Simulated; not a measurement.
# The substitutional impurity Co_Mg in MgO (Fm-3m) at charge −1

One charge state (−1) of a substitutional impurity in MgO (Fm-3m), run in a cell of 54 host atoms with 1 Mg taken out and 1 Co put in.

Calculated with an electronic-structure code; plane-wave PAW DFT, r2SCAN; relaxation and single points of a defect supercell at fixed charge in a uniform background.

In doubt: on Fe and Co compounds r2SCAN can change the orbital order between nearby geometries, unless the shell is half filled, which bears on forces and vibrations.

**1. Starting point**

The cell holds 54 atoms: 26 Mg, 27 O and 1 Co. Its edges and angles: a = 8.925 Å, b = 8.925 Å, c = 8.925 Å, α = 60.0°, β = 60.0°, γ = 60.0°. It derives from MgO (space group Fm-3m). Nearest the centre at fractional (0.667, 0.667, 0.333): Co51 at 0.00 Å, O28 at 2.10 Å, O44 at 2.10 Å, O32 at 2.10 Å, O34 at 2.10 Å, O46 at 2.10 Å, O50 at 2.10 Å, Mg9 at 2.98 Å. The cell carries charge −1.

The host's dielectric constants go in as inputs: 3.24 for the electrons alone, 10.37 with the ions, from a response run on this crystal (DFPT, PBEsol) at that run's own cell.

The cell's shortest repeat is 8.9 Å.

The total moment is held at 2 μB.

**2. Geometry, r2SCAN**

Random displacements of about 0.05 Å break the site symmetry at the start, so that the relaxation can reach a distorted minimum if there is one. Forces are taken at one point at (¼, ¼, ¼). The cell holds 1 electron more than the neutral one, with a uniform background that keeps it neutral on the whole. The moment is locked at 2 μB to get this spin state; other moments, where tried, are runs of their own.

Input file qm1_M2.relax/input.yaml:

```yaml
crystal:
  lattice:
    - [0.0, 6.31124291, 6.31124291]
    - [6.31124291, 0.0, 6.31124291]
    - [6.31124291, 6.31124291, 0.0]
  atoms:
    - { symbol: Mg, position: [0.0, 0.0, 0.0] }
    - { symbol: O, position: [0.16666667, 0.16666667, 0.16666667] }
    - { symbol: Mg, position: [0.0, 0.0, 0.33333333] }
    - { symbol: O, position: [0.16666667, 0.16666667, 0.5] }
    - { symbol: Mg, position: [0.0, 0.0, 0.66666667] }
    - { symbol: O, position: [0.16666667, 0.16666667, 0.83333333] }
    - { symbol: Mg, position: [0.0, 0.33333333, 0.0] }
    - { symbol: O, position: [0.16666667, 0.5, 0.16666667] }
    - { symbol: Mg, position: [0.0, 0.33333333, 0.33333333] }
    - { symbol: O, position: [0.16666667, 0.5, 0.5] }
    - { symbol: Mg, position: [0.0, 0.33333333, 0.66666667] }
    - { symbol: O, position: [0.16666667, 0.5, 0.83333333] }
    - { symbol: Mg, position: [0.0, 0.66666667, 0.0] }
    - { symbol: O, position: [0.16666667, 0.83333333, 0.16666667] }
    - { symbol: Mg, position: [0.0, 0.66666667, 0.33333333] }
    - { symbol: O, position: [0.16666667, 0.83333333, 0.5] }
    - { symbol: Mg, position: [0.0, 0.66666667, 0.66666667] }
    - { symbol: O, position: [0.16666667, 0.83333333, 0.83333333] }
    - { symbol: Mg, position: [0.33333333, 0.0, 0.0] }
    - { symbol: O, position: [0.5, 0.16666667, 0.16666667] }
    - { symbol: Mg, position: [0.33333333, 0.0, 0.33333333] }
    - { symbol: O, position: [0.5, 0.16666667, 0.5] }
    - { symbol: Mg, position: [0.33333333, 0.0, 0.66666667] }
    - { symbol: O, position: [0.5, 0.16666667, 0.83333333] }
    - { symbol: Mg, position: [0.33333333, 0.33333333, 0.0] }
    - { symbol: O, position: [0.5, 0.5, 0.16666667] }
    - { symbol: Mg, position: [0.33333333, 0.33333333, 0.33333333] }
    - { symbol: O, position: [0.5, 0.5, 0.5] }
    - { symbol: Mg, position: [0.33333333, 0.33333333, 0.66666667] }
    - { symbol: O, position: [0.5, 0.5, 0.83333333] }
    - { symbol: Mg, position: [0.33333333, 0.66666667, 0.0] }
    - { symbol: O, position: [0.5, 0.83333333, 0.16666667] }
    - { symbol: Mg, position: [0.33333333, 0.66666667, 0.33333333] }
    - { symbol: O, position: [0.5, 0.83333333, 0.5] }
    - { symbol: Mg, position: [0.33333333, 0.66666667, 0.66666667] }
    - { symbol: O, position: [0.5, 0.83333333, 0.83333333] }
    - { symbol: Mg, position: [0.66666667, 0.0, 0.0] }
    - { symbol: O, position: [0.83333333, 0.16666667, 0.16666667] }
    - { symbol: Mg, position: [0.66666667, 0.0, 0.33333333] }
    - { symbol: O, position: [0.83333333, 0.16666667, 0.5] }
    - { symbol: Mg, position: [0.66666667, 0.0, 0.66666667] }
    - { symbol: O, position: [0.83333333, 0.16666667, 0.83333333] }
    - { symbol: Mg, position: [0.66666667, 0.33333333, 0.0] }
    - { symbol: O, position: [0.83333333, 0.5, 0.16666667] }
    - { symbol: Mg, position: [0.66666667, 0.33333333, 0.33333333] }
    - { symbol: O, position: [0.83333333, 0.5, 0.5] }
    - { symbol: Mg, position: [0.66666667, 0.33333333, 0.66666667] }
    - { symbol: O, position: [0.83333333, 0.5, 0.83333333] }
    - { symbol: Mg, position: [0.66666667, 0.66666667, 0.0] }
    - { symbol: O, position: [0.83333333, 0.83333333, 0.16666667] }
    - { symbol: Co, position: [0.66666667, 0.66666667, 0.33333333], spin: 2.0 }
    - { symbol: O, position: [0.83333333, 0.83333333, 0.5] }
    - { symbol: Mg, position: [0.66666667, 0.66666667, 0.66666667] }
    - { symbol: O, position: [0.83333333, 0.83333333, 0.83333333] }
  host:
    repeats: [3, 3, 3]
    atoms:
      - { symbol: Mg, position: [0.0, 0.0, 0.0] }
      - { symbol: O, position: [0.5, 0.5, 0.5] }
total_charge: -1
basis:
  ecutwfc: 500
  xc_grid: 2
hamiltonian:
  xc: r2scan
  pseudopotentials: { kind: paw, paw: { folder: soft_1 } }
kpoints:
  mp_grid: { grid: [1, 1, 1], shift: [0.25, 0.25, 0.25] }
magnetization:
  spin_polarized: true
  initial_magnetization: 2
  spin_locking: { lock_magnetization: hard }
scf:
  occupations: { method: fixed }
  max_iter: 100
output:
  forces: true
  charged_corrections:
    epsilon: 3.24
    static_epsilon: 10.37
    defect_position: [0.666667, 0.666667, 0.333333]
relax:
  f_tol: 0.02
  max_steps: 80
  random_displacement: { amplitude: 0.05, seed: 8115 }
checkpoint:
  write: "../qm1_M2.relax.run"
  compress: false
  write_wavefunctions: true
  write_every: 100000
```

Started as:

```console
dft run input.yaml --threads 8 --pin off --max-ram 15073MiB --backend cpu --events-out ev --progress --plain --runs-dir out
```

Numbers of over 12 decimals in the logs are rounded to 6 here.

Output:

```text
[... repeated set-up lines and file paths are left out, and long positions are rounded to six places ...]
Warning: This run holds its total moment fixed (magnetization.spin_locking.lock_magnetization: hard) and mixes its density by anderson or broyden (scf.mixing.algorithm, typed or taken by auto). [...]
Engine: dft, x86_64-unknown-linux-gnu
Pseudopotentials: kind: paw
Pseudopotential: Mg, paw, valence charge 10, recommended cutoff 500 eV (meta_gga), soft_1/Mg.paw
Pseudopotential: O, paw, valence charge 6, recommended cutoff 500 eV (meta_gga), soft_1/O.paw
Pseudopotential: Co, paw, valence charge 17, recommended cutoff 500 eV (meta_gga), soft_1/Co.paw
Functional definition: r2SCAN
  parameter k0 = 0.174
  parameter k1 = 0.065
  parameter a1 = 4.9479
  exchange = r2scan_x(k0 = k0, k1 = k1, a1 = a1)
  correlation = r2scan_c
Crystal: 54 atoms, lattice volume = 502.776 Å³
Basis set: ecut = 500 eV, 12675 PW (Γ), exchange–correlation on 144×144×144 points (8 copies of the dense FFT grid, shifted against one another)
Bands: 275, of which v1, the nominal top of the filled ones, is band 220 counted from 1 (219 counted from 0)
Symmetry: 1 space group operations
k-points: 1
Non-local potential: Mg, projectors of the file, l = 0: 3, l = 1: 2, l = 2: 1
Non-local potential: O, projectors of the file, l = 0: 2, l = 1: 2, l = 2: 1
Non-local potential: Co, projectors of the file, l = 0: 3, l = 1: 2, l = 2: 3, l = 3: 1
PAW form: soft (Blöchl's): semilocal exchange-correlation on the pseudo side does not see the compensation charge
PAW frozen core: Mg, regenerated for the run's functional (the file was generated under x = pbe(κ = 0.804, μ = 0.219515), c = pbe(β = 0.066725))
PAW frozen core: O, regenerated for the run's functional (the file was generated under x = pbe(κ = 0.804, μ = 0.219515), c = pbe(β = 0.066725))
PAW frozen core: Co, regenerated for the run's functional (the file was generated under x = pbe(κ = 0.804, μ = 0.219515), c = pbe(β = 0.066725))
PAW one-centre angular grid: Mg, 302 points (default); XC on 224 Gauss nodes
PAW one-centre angular grid: O, 302 points (default); XC on 160 Gauss nodes
PAW one-centre angular grid: Co, 590 points (default); XC on 160 Gauss nodes
Initial density: superposition of atomic densities (chi_scale 0.1, normalization cell, long waves kept (reshape's long-wave potential 0.07 eV rms))
Starting moments: Σ|m| = 2 μB on 1 of 54 sites
Initial wavefunctions: pseudopotential atomic-orbital guess
Functional: x = r2scan, c = r2scan; τ floored in thin density (d = 2e-4 eV/Å³)
SCF iter   1: F=—  HF=-70635.206286 eV  |F-HF|=—  |Δ(HF+E_count)|=         —  Δρ=7.31e-2 (↑5.20e-2 ↓7.31e-2)  dr2=5.66e1  dr2_τ=4.97e-1  dr2_m=9.53e-1  M=2.000 μB ∫|m|=2.034 μB  β_m=1.20  ethr=3.10e-3  ⟨swp⟩=5.0  Hψ=1577  notcnv=0  defer=104
preconditioner: auto → Resta (q_TF=auto, 2.668 Å⁻¹)  ε∞=3.2  [insulator: Δε(μ)=1.524 eV  Ē_g=16.562 eV  n_scr=168 (ndim 8)  ℏωp=24.8 eV  f_vac=0.000  ε∞_Penn≈3.2]
spin=Collinear: Resta preconditioning applied to the charge; magnetization (m = ρ↑ − ρ↓) channel mixes plain (no charge-response kernel on spin).
SCF iter   2: F=—  HF=-70635.805705 eV  |F-HF|=—  |Δ(HF+E_count)|=   5.99e-1  Δρ=3.26e-2 (↑3.07e-2 ↓3.26e-2)  dr2=8.28e0  dr2_τ=1.34e-1  dr2_m=1.38e0  M=2.000 μB ∫|m|=2.316 μB  β_m=1.20  ethr=3.10e-3  ⟨swp⟩=3.5  Hψ=1056  notcnv=0  defer=97  κ⁻¹=1.0e0(r=1)
SCF iter   3: F=—  HF=-70637.851343 eV  |F-HF|=—  |Δ(HF+E_count)|=    2.05e0  Δρ=1.97e-2 (↑1.90e-2 ↓1.97e-2)  dr2=4.58e0  dr2_τ=5.31e-2  dr2_m=5.37e-2  M=2.000 μB ∫|m|=2.218 μB  β_m=1.20  ethr=1.88e-3  ⟨swp⟩=2.0  Hψ=1036  notcnv=0  defer=104  κ⁻¹=5.4e-2(r=2)
SCF iter   4: F=—  HF=-70640.421636 eV  |F-HF|=—  |Δ(HF+E_count)|=    2.57e0  Δρ=9.82e-3 (↑9.82e-3 ↓9.68e-3)  dr2=1.22e0  dr2_τ=2.13e-2  dr2_m=3.47e-3  M=2.000 μB ∫|m|=2.166 μB  β_m=1.20  ethr=1.04e-3  ⟨swp⟩=2.5  Hψ=1040  notcnv=0  defer=104  κ⁻¹=1.6e-2(r=3)
SCF iter   5: F=—  HF=-70641.481789 eV  |F-HF|=—  |Δ(HF+E_count)|=    1.06e0  Δρ=4.16e-3 (↑3.73e-3 ↓4.16e-3)  dr2=1.72e-1  dr2_τ=2.26e-3  dr2_m=1.02e-3  M=2.000 μB ∫|m|=2.219 μB  β_m=1.20  ethr=2.78e-4  ⟨swp⟩=2.0  Hψ=1202  notcnv=0  defer=106  κ⁻¹=7.9e-4(r=4)
SCF iter   6: F=—  HF=-70641.508548 eV  |F-HF|=—  |Δ(HF+E_count)|=   2.68e-2  Δρ=1.85e-3 (↑1.58e-3 ↓1.85e-3)  dr2=2.52e-2  dr2_τ=7.88e-4  dr2_m=3.16e-3  M=2.000 μB ∫|m|=2.208 μB  β_m=1.20  ethr=3.91e-5  ⟨swp⟩=2.0  Hψ=967  notcnv=0  defer=106  κ⁻¹=5.1e-4(r=5)
SCF iter   7: F=—  HF=-70641.527494 eV  |F-HF|=—  |Δ(HF+E_count)|=   1.89e-2  Δρ=8.13e-4 (↑7.27e-4 ↓8.13e-4)  dr2=6.49e-3  dr2_τ=1.00e-4  dr2_m=1.25e-4  M=2.000 μB ∫|m|=2.194 μB  β_m=1.20  ethr=5.73e-6  ⟨swp⟩=2.0  Hψ=969  notcnv=0  defer=106  κ⁻¹=1.1e-4(r=6)
SCF iter   8: F=—  HF=-70641.531674 eV  |F-HF|=—  |Δ(HF+E_count)|=   4.18e-3  Δρ=3.62e-4 (↑3.17e-4 ↓3.62e-4)  dr2=1.16e-3  dr2_τ=2.91e-5  dr2_m=5.87e-5  M=2.000 μB ∫|m|=2.186 μB  β_m=1.20  ethr=1.47e-6  ⟨swp⟩=2.0  Hψ=874  notcnv=0  defer=106  κ⁻¹=1.5e-5(r=7)
SCF iter   9: F=—  HF=-70641.534191 eV  |F-HF|=—  |Δ(HF+E_count)|=   2.52e-3  Δρ=2.24e-4 (↑1.74e-4 ↓2.24e-4)  dr2=5.48e-4  dr2_τ=6.62e-6  dr2_m=7.67e-6  M=2.000 μB ∫|m|=2.181 μB  β_m=1.20  ethr=2.63e-7  ⟨swp⟩=2.0  Hψ=902  notcnv=0  defer=106  κ⁻¹=1.5e-6(r=8)
SCF iter  10: F=—  HF=-70641.534883 eV  |F-HF|=—  |Δ(HF+E_count)|=   6.92e-4  Δρ=1.49e-4 (↑7.12e-5 ↓1.49e-4)  dr2=1.97e-4  dr2_τ=1.33e-6  dr2_m=1.26e-5  M=2.000 μB ∫|m|=2.181 μB  β_m=1.20  ethr=1.24e-7  ⟨swp⟩=2.0  Hψ=898  notcnv=0  defer=106  κ⁻¹=1.3e-5(r=8)
SCF iter  11: F=—  HF=-70641.534924 eV  |F-HF|=—  |Δ(HF+E_count)|=   4.14e-5  Δρ=5.05e-5 (↑3.99e-5 ↓5.05e-5)  dr2=3.68e-5  dr2_τ=1.54e-7  dr2_m=2.95e-7  M=2.000 μB ∫|m|=2.181 μB  β_m=1.20  ethr=4.48e-8  ⟨swp⟩=2.0  Hψ=898  notcnv=0  defer=106  κ⁻¹=3.1e-6(r=8)
SCF iter  12: F=-70641.534913 eV  HF=-70641.534916 eV  |F-HF|=3.31e-6  |Δ(HF+E_count)|=   8.10e-6  Δρ=2.45e-5 (↑1.96e-5 ↓2.45e-5)  dr2=7.77e-6  dr2_τ=5.38e-8  dr2_m=1.89e-7  M=2.000 μB ∫|m|=2.181 μB  ethr=2.27e-9  ⟨swp⟩=4.0  Hψ=1662  notcnv=0
SCF 1 converged in 12 iterations: F = -70641.534913 eV  dr2 = 7.77e-6
  greatest PAW one-centre occupation: 1.006 electrons in one spin orbital (limit 2), on the Co atom at site 50 (counted from 0), in its partial waves of l = 1
relax step   1: F+E_penalty+E_count = -70641.53491253 eV  Δ(F+E_penalty+E_count) = +0.000e0 eV  max|allowed force component| = 2.647e0 eV/Å  Δτ_max = 0.0000 Å  (12 SCF iters, dr2 threshold 1.00e-5 eV, accepted)
[... the SCF cycles and remarks between the steps are left out from here to the last step ...]
[...]
SCF iter   1: F=—  HF=-70643.323396 eV  |F-HF|=—  |Δ(HF+E_count)|=         —  Δρ=1.88e-4 (↑1.66e-4 ↓1.88e-4)  dr2=3.14e-4  dr2_τ=6.37e-4  dr2_m=1.33e-5  M=2.000 μB ∫|m|=2.153 μB  β_m=1.20  ethr=8.86e-7  ⟨swp⟩=4.0  Hψ=1097  notcnv=0  defer=105
SCF iter   2: F=—  HF=-70643.323496 eV  |F-HF|=—  |Δ(HF+E_count)|=   9.97e-5  Δρ=1.24e-4 (↑1.24e-4 ↓1.22e-4)  dr2=1.64e-4  dr2_τ=3.29e-6  dr2_m=2.03e-7  M=2.000 μB ∫|m|=2.153 μB  β_m=1.20  ethr=7.14e-8  ⟨swp⟩=2.0  Hψ=1032  notcnv=0  defer=105  κ⁻¹=1.0e0(r=1)
SCF iter   3: F=—  HF=-70643.323498 eV  |F-HF|=—  |Δ(HF+E_count)|=   2.26e-6  Δρ=7.00e-5 (↑6.93e-5 ↓7.00e-5)  dr2=5.43e-5  dr2_τ=1.15e-6  dr2_m=1.39e-7  M=2.000 μB ∫|m|=2.153 μB  β_m=1.20  ethr=3.73e-8  ⟨swp⟩=2.0  Hψ=865  notcnv=0  defer=97  κ⁻¹=4.6e-2(r=2)
SCF iter   4: F=—  HF=-70643.324113 eV  |F-HF|=—  |Δ(HF+E_count)|=   6.15e-4  Δρ=1.54e-5 (↑1.54e-5 ↓1.40e-5)  dr2=2.41e-6  dr2_τ=3.60e-8  dr2_m=5.11e-8  M=2.000 μB ∫|m|=2.153 μB  β_m=1.20  ethr=1.23e-8  ⟨swp⟩=2.0  Hψ=893  notcnv=0  defer=97  κ⁻¹=2.4e-3(r=3)
SCF iter   5: F=—  HF=-70643.324114 eV  |F-HF|=—  |Δ(HF+E_count)|=   1.29e-6  Δρ=1.00e-5 (↑9.33e-6 ↓1.00e-5)  dr2=9.58e-7  dr2_τ=1.47e-8  dr2_m=7.36e-9  M=2.000 μB ∫|m|=2.153 μB  β_m=1.20  ethr=5.47e-10  ⟨swp⟩=2.0  Hψ=893  notcnv=0  defer=97  κ⁻¹=6.4e-4(r=4)
SCF iter   6: F=—  HF=-70643.324115 eV  |F-HF|=—  |Δ(HF+E_count)|=   4.77e-7  Δρ=4.65e-6 (↑4.65e-6 ↓4.48e-6)  dr2=2.15e-7  dr2_τ=3.70e-9  dr2_m=1.56e-9  M=2.000 μB ∫|m|=2.153 μB  β_m=1.20  ethr=2.18e-10  ⟨swp⟩=2.0  Hψ=893  notcnv=0  defer=97  κ⁻¹=9.9e-5(r=5)
SCF iter   7: F=-70643.324115 eV  HF=-70643.324115 eV  |F-HF|=3.44e-8  |Δ(HF+E_count)|=   1.25e-7  Δρ=1.57e-6 (↑1.44e-6 ↓1.57e-6)  dr2=1.90e-8  dr2_τ=4.92e-10  dr2_m=5.58e-10  M=2.000 μB ∫|m|=2.153 μB  ethr=2.27e-11  ⟨swp⟩=3.5  Hψ=1657  notcnv=0
SCF 5 converged in 7 iterations: F = -70643.324115 eV  dr2 = 1.90e-8
relax step   5: F+E_penalty+E_count = -70643.32411497 eV  Δ(F+E_penalty+E_count) = -5.490e-4 eV  max|allowed force component| = 6.954e-3 eV/Å  Δτ_max = 0.0030 Å  (7 SCF iters, accepted)
NSCF: frozen V_eff on 1 k-points
the band table was solved once a step of the walk had ended and its energy, with any forces and stress, was formed, with the checks that follow a solve (2262 applications of the Hamiltonian). They found nothing against the state; [...]
iter 1 solved again at ethr=4.34e-12 eV; its pass at ethr=3.10e-3 eV (dr2=1.91e-8 eV) is discarded
SCF iter   1: F=—  HF=-70643.324115 eV  |F-HF|=—  |Δ(HF+E_count)|=         —  Δρ=1.57e-6 (↑1.44e-6 ↓1.57e-6)  dr2=1.90e-8  dr2_τ=4.91e-10  dr2_m=5.58e-10  M=2.000 μB ∫|m|=2.153 μB  β_m=1.20  ethr=4.34e-12  ⟨swp⟩=1.0  Hψ=1532  notcnv=0
SCF iter   2: F=-70643.324115 eV  HF=-70643.324115 eV  |F-HF|=2.37e-8  |Δ(HF+E_count)|=   1.85e-8  Δρ=1.26e-6 (↑1.09e-6 ↓1.26e-6)  dr2=1.13e-8  dr2_τ=2.26e-10  dr2_m=9.17e-11  M=2.000 μB ∫|m|=2.153 μB  ethr=4.32e-12  ⟨swp⟩=3.0  Hψ=1246  notcnv=0
SCF 6 converged in 2 iterations: F = -70643.324115 eV  dr2 = 1.13e-8
NSCF: frozen V_eff on 1 k-points
the band table was solved once a step of the walk had ended and its energy, with any forces and stress, was formed, with the checks that follow a solve (1589 applications of the Hamiltonian). They found nothing against the state; [...]
SCF converged after 2 iterations
Stability not checked: this state was not tested for a lower state beside it, because the mixer in use, unlike msr1, does not test its closes by its own steps (another_mixer; see scf.mixing.algorithm and scf.lower_state_search)
Magnetization: 2.0000 μB (221.0000 up, 219.0000 down)
Absolute magnetization: 2.1476 μB (∫|ρ↑−ρ↓|, with the PAW one-centre terms)
Spin contamination: 0.0064 ħ² per cell (⟨S²⟩ above its minimum at these occupations)
Per-site moments (μB) at R_I (Å): [(0.00101154, 0.828686), (0.000835406, 0.866391), (-1.8646100813578796e-5, 0.866333), [... 51 left out ...]
Free energy (F): -70643.324115 eV
Harris-Foulkes:  -70643.324115 eV  (|F-HF|=2.37e-8)
Internal energy: -70643.324115 eV  (E = F + TS)
E sigma→0 (E₀):  -70643.324115 eV
Fermi energy:    12.126673 (↑ 11.226888, ↓ 12.126673) eV
--- Per-component energies (eV) ---
  E_band       = -8433.164579
  E_kinetic    = 6841.938307
  E_local      = -47724.001359  (includes V_loc(G=0)·N_el)
  E_nonlocal   = 6927.241838
  E_hartree    = 16275.345710
  E_xc         = -2730.787682
  E_vxc        = -3936.403202  (∫ρ·V_xc dr)
  E_paw        = -13970.268620  (= ΣΔE_a)
  E_vpaw       = -3344.581519  (= ΣTr[D̂ρ^β])
  E_aug_tail   = 0.007490  (compensation charges beyond the density's cutoff)
  E_vtau       = 251.942755  (kinetic-family band-sum trace: ∫τ·v_τ [+ j·A + Jᵃ·Aᵃ] dr)
  E_ewald      = -36260.960774
  E_core_change = -1.839025  (= ΣΔE_core)
  E_smearing   = -0.000000  (= −TS)
  E_closure    = 0.000000  (closes the sum)
  E_deformation_potential = -18.471109  (in the stress; not in F)
  Σ components = -70643.324115   (vs F -70643.324115, Δ=0.00e0)
--- Forces (eV/Å), atoms counted from 1 ---
  atom   1  Mg     0.00101577     0.00156953    -0.00445059
  atom   2  O     -0.00031790    -0.00223705     0.00053830
  [... 25 atoms left out ...]
  atom  28  O      0.00058221     0.00017099     0.00207777
  [... 3 atoms left out ...]
  atom  32  O     -0.00105881    -0.00244100    -0.00107743
  [... 1 atom left out ...]
  atom  34  O      0.00036071     0.00123250     0.00136632
  atom  35  Mg    -0.00365845    -0.00074215     0.00303464
  [... 8 atoms left out ...]
  atom  44  O     -0.00096196     0.00110393     0.00051995
  [... 1 atom left out ...]
  atom  46  O     -0.00021547     0.00185265     0.00080509
  atom  47  Mg    -0.00060559    -0.00218656     0.00128159
  [... 2 atoms left out ...]
  atom  50  O     -0.00040442     0.00149161     0.00298115
  atom  51  Co     0.00069542     0.00069841     0.00041947
  [... 1 atom left out ...]
  atom  53  Mg     0.00039132    -0.00162226     0.00023784
  [... 1 atom left out ...]
  max |Σ_I F_I| component: 3.18e-2 eV/Å
--- Charged-cell corrections in eV (Makov–Payne, q = -1.000 e, ε = 10.370) ---
  F (periodic)     = -70643.324115  (uncorrected; the corrections below are reported, never added to it)
  E_corr1          = +0.252188  (monopole, q²α_M/2εL)
  F Makov-Payne    = -70643.071927  (F + E_corr1; no measured alignment; for a localised charge, not one spread in a band: unchecked)
  no potential alignment in this run, which stands beside a crystal: run the host's input off dft write-host-input, and read the two finished runs by dft place-levels (neither reads a slab, a wire or a sheet, whose cell leaves a vacuum)
--- Band table (eV) ---
  k-point 0 ↑: bands = ["-86.1243", "-67.2471", "-67.2468", "-67.2447", [... 267 left out ...] "21.3225", "21.3977", "21.5713", "21.6372"]
  k-point 0 ↓: bands = ["-82.8817", "-67.2471", "-67.2468", "-67.2447", [... 267 left out ...] "21.3298", "21.4249", "21.5813", "21.6404"]
--- Relaxed structure (5 steps of the walk, 5 accepted, 0 SCFs on fresh bases) ---
  F+E_penalty+E_count = -70643.32411497 eV   max|allowed force component| = 6.954e-3 eV/Å
  atoms:
    - { symbol: Mg, position: [0.000560, 0.001205, -0.000757] }
    - { symbol: O, position: [0.166847, 0.167440, 0.166521] }
    [... 25 atoms left out ...]
    - { symbol: O, position: [0.492172, 0.492817, 0.507526] }
    [... 3 atoms left out ...]
    - { symbol: O, position: [0.492229, 0.841955, 0.158395] }
    [... 1 atom left out ...]
    - { symbol: O, position: [0.492258, 0.842058, 0.507644] }
    - { symbol: Mg, position: [0.337218, 0.667454, 0.662588] }
    [... 8 atoms left out ...]
    - { symbol: O, position: [0.841328, 0.492853, 0.158346] }
    [... 1 atom left out ...]
    - { symbol: O, position: [0.841399, 0.492949, 0.507608] }
    - { symbol: Mg, position: [0.666797, 0.337915, 0.662548] }
    [... 2 atoms left out ...]
    - { symbol: O, position: [0.841401, 0.842054, 0.158494] }
    - { symbol: Co, position: [0.666791, 0.667434, 0.332996] }
    [... 1 atom left out ...]
    - { symbol: Mg, position: [0.666803, 0.667441, 0.662451] }
    [... 1 atom left out ...]
```

Wall time 82 s (8 threads of Intel Xeon Platinum 8175M at 2.50GHz (Skylake/Cascade Lake), shared host); peak memory 2.6 GiB.

(Part 1 of 2 ends here.)

[Logs are printed without paths, hosts, clocks, repeated set-up lines and the standing remarks that a program may print on its own settings, such as how far it seeks lower states.]

[Hosts, paths, dates, database ids (printed as entryN), source tags and the programs' standing remarks are cut or masked in the printed files.]

[A defect's name tells the site on which it was built; relaxed atoms can leave that site.]

[For some hosts the program warned that the k-mesh of the response run may be too coarse for force constants and the static dielectric constant; such warnings are not shown here.]
